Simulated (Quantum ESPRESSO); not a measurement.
# Bands by layer and vacuum level of the (100) face of bcc Ba (4-atom slab), part 2 of 9

Aim: the bands that angle-resolved photoemission would see on the (100) face of bcc Ba (4-atom slab), and the vacuum level.

Quantum ESPRESSO 7.5; DFT, PBE, plane waves, ultrasoft GBRV pseudopotentials, scalar-relativistic (the session's first sound run).

So far. Step 2 (The crystal that the slab is cut from: self-consistent …): The run ends at a pressure of 0.01 GPa.

The database entry behind the starting cell differs from later determinations by our own check (0.1 to 0.3 % short, probably kX units), so it need not match the best structure at ambient conditions.

## Step 3: The crystal that the slab is cut from: levels for the DOS

The levels for the density of states are solved on the fixed potential, without another SCF cycle.

File nscf.in:

```
&control
  calculation = 'nscf'
  prefix = 'pes'
  outdir = './tmp'
  pseudo_dir = './pp'
  verbosity = 'high'
/
&system
  ibrav = 0
  nat = 1
  ntyp = 1
  ecutwfc = 40.0
  ecutrho = 200.0
  occupations = 'smearing'
  nbnd = 17
  smearing = 'fd'
  degauss = 0.00367
/
&electrons
  conv_thr = 6e-09
  mixing_beta = 0.5
  electron_maxstep = 120
  diago_full_acc = .true.
/
ATOMIC_SPECIES
Ba 137.3270 ba_pbe_v1.uspp.F.UPF
CELL_PARAMETERS angstrom
 -2.506500000 2.506500000 2.506500000
 2.506500000 -2.506500000 2.506500000
 2.506500000 2.506500000 -2.506500000
ATOMIC_POSITIONS crystal
Ba 0.000000000 0.000000000 0.000000000
K_POINTS automatic
14 14 14 0 0 0
```

Launch:

```bash
$ OMP_NUM_THREADS=1 mpirun -n 4 pw.x -nk 4 -in nscf.in > nscf.out
```

Log:

```text
[banner, memory and clock lines left out]
Program PWSCF v.7.5 starts

          URL

     Atomic positions and unit cell read from directory:
     ./tmp/pes.save/

     Message from routine setup:
     using ibrav=0 with symmetry is DISCOURAGED, use correct ibrav instead

     G-vector sticks info

     bravais-lattice index     =            0
     lattice parameter (alat)  =       8.2040  a.u.
     unit-cell volume          =     425.0693 (a.u.)^3
     number of atoms/cell      =            1
     number of atomic types    =            1
     number of electrons       =        10.00
     number of Kohn-Sham states=           17
     kinetic-energy cutoff     =      40.0000  Ry
     charge density cutoff     =     200.0000  Ry
     Exchange-correlation= SLA  PW   PBE  PBE
                           (   1   4   3   4   0   0   0)

     celldm(1)=   8.204029  celldm(2)=   0.000000  celldm(3)=   0.000000
     celldm(4)=   0.000000  celldm(5)=   0.000000  celldm(6)=   0.000000

     crystal axes: (cart. coord. in units of alat)
               a(1) = (  -0.577350   0.577350   0.577350 )
               a(2) = (   0.577350  -0.577350   0.577350 )
               a(3) = (   0.577350   0.577350  -0.577350 )

     reciprocal axes: (cart. coord. in units 2 pi/alat)
               b(1) = ( -0.000000  0.866025  0.866025 )
               b(2) = (  0.866025 -0.000000  0.866025 )
               b(3) = (  0.866025  0.866025  0.000000 )

     PseudoPot. # 1 for Ba read from file:
     ./pp/ba_pbe_v1.uspp.F.UPF
     Pseudo is Ultrasoft + core correction, Zval = 10.0
     Generated by new atomic code, or converted to UPF format
     Using radial grid of  907 points,  7 beta functions with:
                l(1) =   0
                l(2) =   0
                l(3) =   1
                l(4) =   1
                l(5) =   2
                l(6) =   2
                l(7) =   3
     Q(r) pseudized with  6 coefficients,  rinner =    1.700   1.700   1.700
                                                       1.700   1.700   1.700
                                                       1.700

     atomic species   valence    mass     pseudopotential
     Ba               10.00   137.32700     Ba( 1.00)

     48 Sym. Ops., with inversion, found

                                    s                        frac. trans.

      isym =  1     identity

 cryst.   s( 1) = (     1          0          0      )
                  (     0          1          0      )
                  (     0          0          1      )

 cart.    s( 1) = (  1.0000000  0.0000000  0.0000000 )
                  (  0.0000000  1.0000000 -0.0000000 )
                  ( -0.0000000 -0.0000000  1.0000000 )

      isym =  2     180 deg rotation - cart. axis [0,0,1]

 cryst.   s( 2) = (     0          1          0      )
                  (     1          0          0      )
                  (    -1         -1         -1      )

 cart.    s( 2) = ( -1.0000000 -0.0000000  0.0000000 )
                  ( -0.0000000 -1.0000000 -0.0000000 )
                  (  0.0000000  0.0000000  1.0000000 )

      isym =  3     180 deg rotation - cart. axis [0,1,0]

 cryst.   s( 3) = (     0          0          1      )
                  (    -1         -1         -1      )
                  (     1          0          0      )

 cart.    s( 3) = ( -1.0000000  0.0000000 -0.0000000 )
                  ( -0.0000000  1.0000000  0.0000000 )
                  (  0.0000000 -0.0000000 -1.0000000 )

      isym =  4     180 deg rotation - cart. axis [1,0,0]

 cryst.   s( 4) = (    -1         -1         -1      )
                  (     0          0          1      )
                  (     0          1          0      )

 cart.    s( 4) = (  1.0000000 -0.0000000 -0.0000000 )
                  (  0.0000000 -1.0000000  0.0000000 )
                  ( -0.0000000  0.0000000 -1.0000000 )

      isym =  5     180 deg rotation - cart. axis [1,1,0]

 cryst.   s( 5) = (    -1          0          0      )
[...]
cart.    s( 5) = (  0.0000000  1.0000000 -0.0000000 )
[...]
isym =  6     180 deg rotation - cart. axis [1,-1,0]

 cryst.   s( 6) = (     0         -1          0      )
[...]
cart.    s( 6) = ( -0.0000000 -1.0000000 -0.0000000 )
[...]
isym =  7      90 deg rotation - cart. axis [0,0,-1]

 cryst.   s( 7) = (     1          1          1      )
[...]
cart.    s( 7) = ( -0.0000000  1.0000000  0.0000000 )
[...]
isym =  8      90 deg rotation - cart. axis [0,0,1]

 cryst.   s( 8) = (     0          0         -1      )
[...]
cart.    s( 8) = (  0.0000000 -1.0000000  0.0000000 )
[...]
isym =  9     180 deg rotation - cart. axis [1,0,1]

 cryst.   s( 9) = (    -1          0          0      )
[...]
cart.    s( 9) = (  0.0000000 -0.0000000  1.0000000 )
[...]
isym = 10     180 deg rotation - cart. axis [-1,0,1]

 cryst.   s(10) = (     0          0         -1      )
[...]
cart.    s(10) = (  0.0000000 -0.0000000 -1.0000000 )
[...]
isym = 11      90 deg rotation - cart. axis [0,1,0]

 cryst.   s(11) = (     1          1          1      )
[...]
cart.    s(11) = ( -0.0000000  0.0000000  1.0000000 )
[...]
isym = 12      90 deg rotation - cart. axis [0,-1,0]

 cryst.   s(12) = (     0         -1          0      )
[...]
cart.    s(12) = (  0.0000000  0.0000000 -1.0000000 )
[...]
isym = 13     180 deg rotation - cart. axis [0,1,1]

 cryst.   s(13) = (     1          1          1      )
[...]
cart.    s(13) = ( -1.0000000  0.0000000  0.0000000 )
[...]
isym = 14     180 deg rotation - cart. axis [0,1,-1]

 cryst.   s(14) = (    -1          0          0      )
[...]
cart.    s(14) = ( -1.0000000  0.0000000 -0.0000000 )
[...]
isym = 15      90 deg rotation - cart. axis [-1,0,0]

 cryst.   s(15) = (     0         -1          0      )
[...]
cart.    s(15) = (  1.0000000 -0.0000000  0.0000000 )
[...]
isym = 16      90 deg rotation - cart. axis [1,0,0]

 cryst.   s(16) = (     0          0         -1      )
[...]
cart.    s(16) = (  1.0000000  0.0000000 -0.0000000 )
[...]
isym = 17     120 deg rotation - cart. axis [-1,-1,-1]

 cryst.   s(17) = (     0          0          1      )
[...]
13.0580

     occupation numbers
[...]
k = 0.1237 0.0619 0.0619 (  1829 PWs)   bands (ev):

[...]
occupation numbers
[...]
k = 0.1856 0.1237 0.0619 (  1828 PWs)   bands (ev):

[...]
occupation numbers
[...]
k = 0.2474 0.1856 0.0619 (  1821 PWs)   bands (ev):

[...]
occupation numbers
[...]
k = 0.3093 0.2474 0.0619 (  1813 PWs)   bands (ev):

[...]
occupation numbers
[...]
k = 0.3712 0.3093 0.0619 (  1812 PWs)   bands (ev):

[...]
occupation numbers
[...]
k = 0.4330 0.3712 0.0619 (  1806 PWs)   bands (ev):

[...]
occupation numbers
[...]
k = 0.2474 0.1237 0.1237 (  1814 PWs)   bands (ev):

[...]
occupation numbers
[...]
k = 0.3093 0.1856 0.1237 (  1815 PWs)   bands (ev):

[...]
occupation numbers
[...]
k = 0.3712 0.2474 0.1237 (  1815 PWs)   bands (ev):

[...]
k =-0.0000-0.0619 0.1856 (  1824 PWs)   bands (ev):

[...]
k =-0.0000-0.1237 0.2474 (  1817 PWs)   bands (ev):

[...]
k = 0.0619-0.0619 0.2474 (  1818 PWs)   bands (ev):

[...]
k =-0.0000-0.1856 0.3093 (  1818 PWs)   bands (ev):

[...]
k = 0.0619-0.1237 0.3093 (  1817 PWs)   bands (ev):

[...]
k = 0.0000-0.2474 0.3712 (  1824 PWs)   bands (ev):

[...]
k = 0.0619-0.1856 0.3712 (  1817 PWs)   bands (ev):

[...]
k = 0.1237-0.1237 0.3712 (  1826 PWs)   bands (ev):

[...]
k =-0.0000-0.3093 0.4330 (  1809 PWs)   bands (ev):

[...]
k = 0.0619-0.2474 0.4330 (  1815 PWs)   bands (ev):

[...]
k = 0.1237-0.1856 0.4330 (  1818 PWs)   bands (ev):

[...]
k =-0.8660-0.3712-0.3712 (  1820 PWs)   bands (ev):

[...]
k =-0.8042-0.3093-0.3712 (  1818 PWs)   bands (ev):

[...]
k =-0.7423-0.2474-0.3712 (  1809 PWs)   bands (ev):

[...]
k =-0.6804-0.1856-0.3712 (  1814 PWs)   bands (ev):

[...]
k =-0.7423-0.3093-0.3093 (  1808 PWs)   bands (ev):

[...]
k =-0.6804-0.2474-0.3093 (  1813 PWs)   bands (ev):

[...]
k =-0.6186-0.2474-0.2474 (  1812 PWs)   bands (ev):

[...]
k = 0.3712 0.3712 0.2474 (  1823 PWs)   bands (ev):

[...]
k = 0.4330 0.4330 0.2474 (  1820 PWs)   bands (ev):

[...]
k =-0.0000-0.0000 0.2474 (  1825 PWs)   bands (ev):

[...]
k = 0.3712 0.3093 0.3093 (  1818 PWs)   bands (ev):

[...]
k = 0.4330 0.3712 0.3093 (  1811 PWs)   bands (ev):

[...]
k =-0.0000-0.0619 0.3093 (  1811 PWs)   bands (ev):

[...]
k = 0.4949 0.3712 0.3712 (  1800 PWs)   bands (ev):

[...]
k =-0.0000-0.1237 0.3712 (  1815 PWs)   bands (ev):

[...]
k = 0.0619-0.0619 0.3712 (  1811 PWs)   bands (ev):

[...]
k = 0.0000-0.1856 0.4330 (  1810 PWs)   bands (ev):

[...]
k = 0.0619-0.1237 0.4330 (  1815 PWs)   bands (ev):

[...]
k =-0.0000-0.2474 0.4949 (  1810 PWs)   bands (ev):

[...]
k = 0.0619-0.1856 0.4949 (  1812 PWs)   bands (ev):

[...]
k = 0.1237-0.1237 0.4949 (  1806 PWs)   bands (ev):

[...]
k =-0.8660-0.3093-0.3093 (  1818 PWs)   bands (ev):

[...]
k =-0.8042-0.2474-0.3093 (  1814 PWs)   bands (ev):

[...]
k =-0.7423-0.1856-0.3093 (  1812 PWs)   bands (ev):

[...]
k =-0.7423-0.2474-0.2474 (  1825 PWs)   bands (ev):

[...]
k =-0.6804-0.1856-0.2474 (  1818 PWs)   bands (ev):

[...]
k = 0.3712 0.3712 0.3712 (  1808 PWs)   bands (ev):

[...]
k = 0.4330 0.4330 0.3712 (  1802 PWs)   bands (ev):

[...]
k =-0.0000-0.0000 0.3712 (  1797 PWs)   bands (ev):

[...]
k =-0.0000-0.0619 0.4330 (  1805 PWs)   bands (ev):

[...]
k = 0.0000-0.1237 0.4949 (  1812 PWs)   bands (ev):

[...]
k = 0.0619-0.0619 0.4949 (  1808 PWs)   bands (ev):

[...]
k =-0.0000-0.1856 0.5567 (  1820 PWs)   bands (ev):

[...]
k = 0.0619-0.1237 0.5567 (  1812 PWs)   bands (ev):

[...]
k =-0.8660-0.2474-0.2474 (  1814 PWs)   bands (ev):

[...]
k =-0.8042-0.1856-0.2474 (  1817 PWs)   bands (ev):

[...]
k =-0.7423-0.1237-0.2474 (  1825 PWs)   bands (ev):

[...]
k =-0.7423-0.1856-0.1856 (  1820 PWs)   bands (ev):

[...]
k =-0.0000-0.0000 0.4949 (  1814 PWs)   bands (ev):

[...]
k = 0.0000-0.0619 0.5567 (  1818 PWs)   bands (ev):

[...]
k =-0.0000-0.1237 0.6186 (  1824 PWs)   bands (ev):

[...]
k = 0.0619-0.0619 0.6186 (  1818 PWs)   bands (ev):

[...]
k =-0.8660-0.1856-0.1856 (  1820 PWs)   bands (ev):

[...]
k =-0.8042-0.1237-0.1856 (  1820 PWs)   bands (ev):

[...]
k =-0.7423-0.1237-0.1237 (  1821 PWs)   bands (ev):

[...]
occupation numbers
[...]
k = 0.0000 0.0000 0.6186 (  1826 PWs)   bands (ev):

[...]
occupation numbers
[...]
k =-0.0000-0.0619 0.6804 (  1821 PWs)   bands (ev):

[...]
occupation numbers
[...]
k =-0.8660-0.1237-0.1237 (  1824 PWs)   bands (ev):

[...]
occupation numbers
[...]
k =-0.8042-0.0619-0.1237 (  1834 PWs)   bands (ev):

[...]
13.2664

     occupation numbers
[...]
0.0000

          k =-0.0000-0.0000 0.7423 (  1838 PWs)   bands (ev):

[...]
13.2482

     occupation numbers
[...]
0.0000

          k =-0.8660-0.0619-0.0619 (  1854 PWs)   bands (ev):

   -22.9061  -8.2529  -8.2375  -8.2309   5.4185   5.4267   9.3109   9.4290
     9.9602  10.6633  10.9940  11.0736  12.0897  13.0911  13.0994  13.1060
    13.3494

     occupation numbers
     1.0000   1.0000   1.0000   1.0000   0.9999   0.9999   0.0000   0.0000
     0.0000   0.0000   0.0000   0.0000   0.0000   0.0000   0.0000   0.0000
     0.0000

          k =-0.8660-0.8660-0.8660 (  1830 PWs)   bands (ev):

   -22.9045  -8.2457  -8.2457  -8.2457   5.3641   5.3641   9.9342   9.9342
     9.9342  10.6431  10.6431  10.6431  11.9261  13.1134  13.1134  13.1134
    13.3534

     occupation numbers
     1.0000   1.0000   1.0000   1.0000   1.0000   1.0000   0.0000   0.0000
     0.0000   0.0000   0.0000   0.0000   0.0000   0.0000   0.0000   0.0000
     0.0000

     the Fermi energy is     5.8916 ev
     (compare with:     5.8998 eV, computed in scf)

     XML data file, pseudopotentials, collected wavefunctions

                                        0.00s GPU  (    1251 calls)
```

Run time: 9.6 s. Hardware: 4 MPI ranks of Intel Xeon 6975P-C (Granite Rapids), shared host; 36 s of CPU time.

This step gave:

```yaml
fermi_energy: 5.892 eV
```

(Continued in part 3 of 9.)

[Logs are printed without paths, hosts, clocks, repeated set-up lines and the standing remarks that a program may print on its own settings, such as how far it seeks lower states.]

[Hosts, paths, dates, database ids (printed as entryN), source tags and the programs' standing remarks are cut or masked in the printed files.]

[Maps of the electrostatic potential energy from the unnamed code leave out the sawtooth potential of an applied field or a dipole correction, so their vacuum need not be flat; work functions include it.]
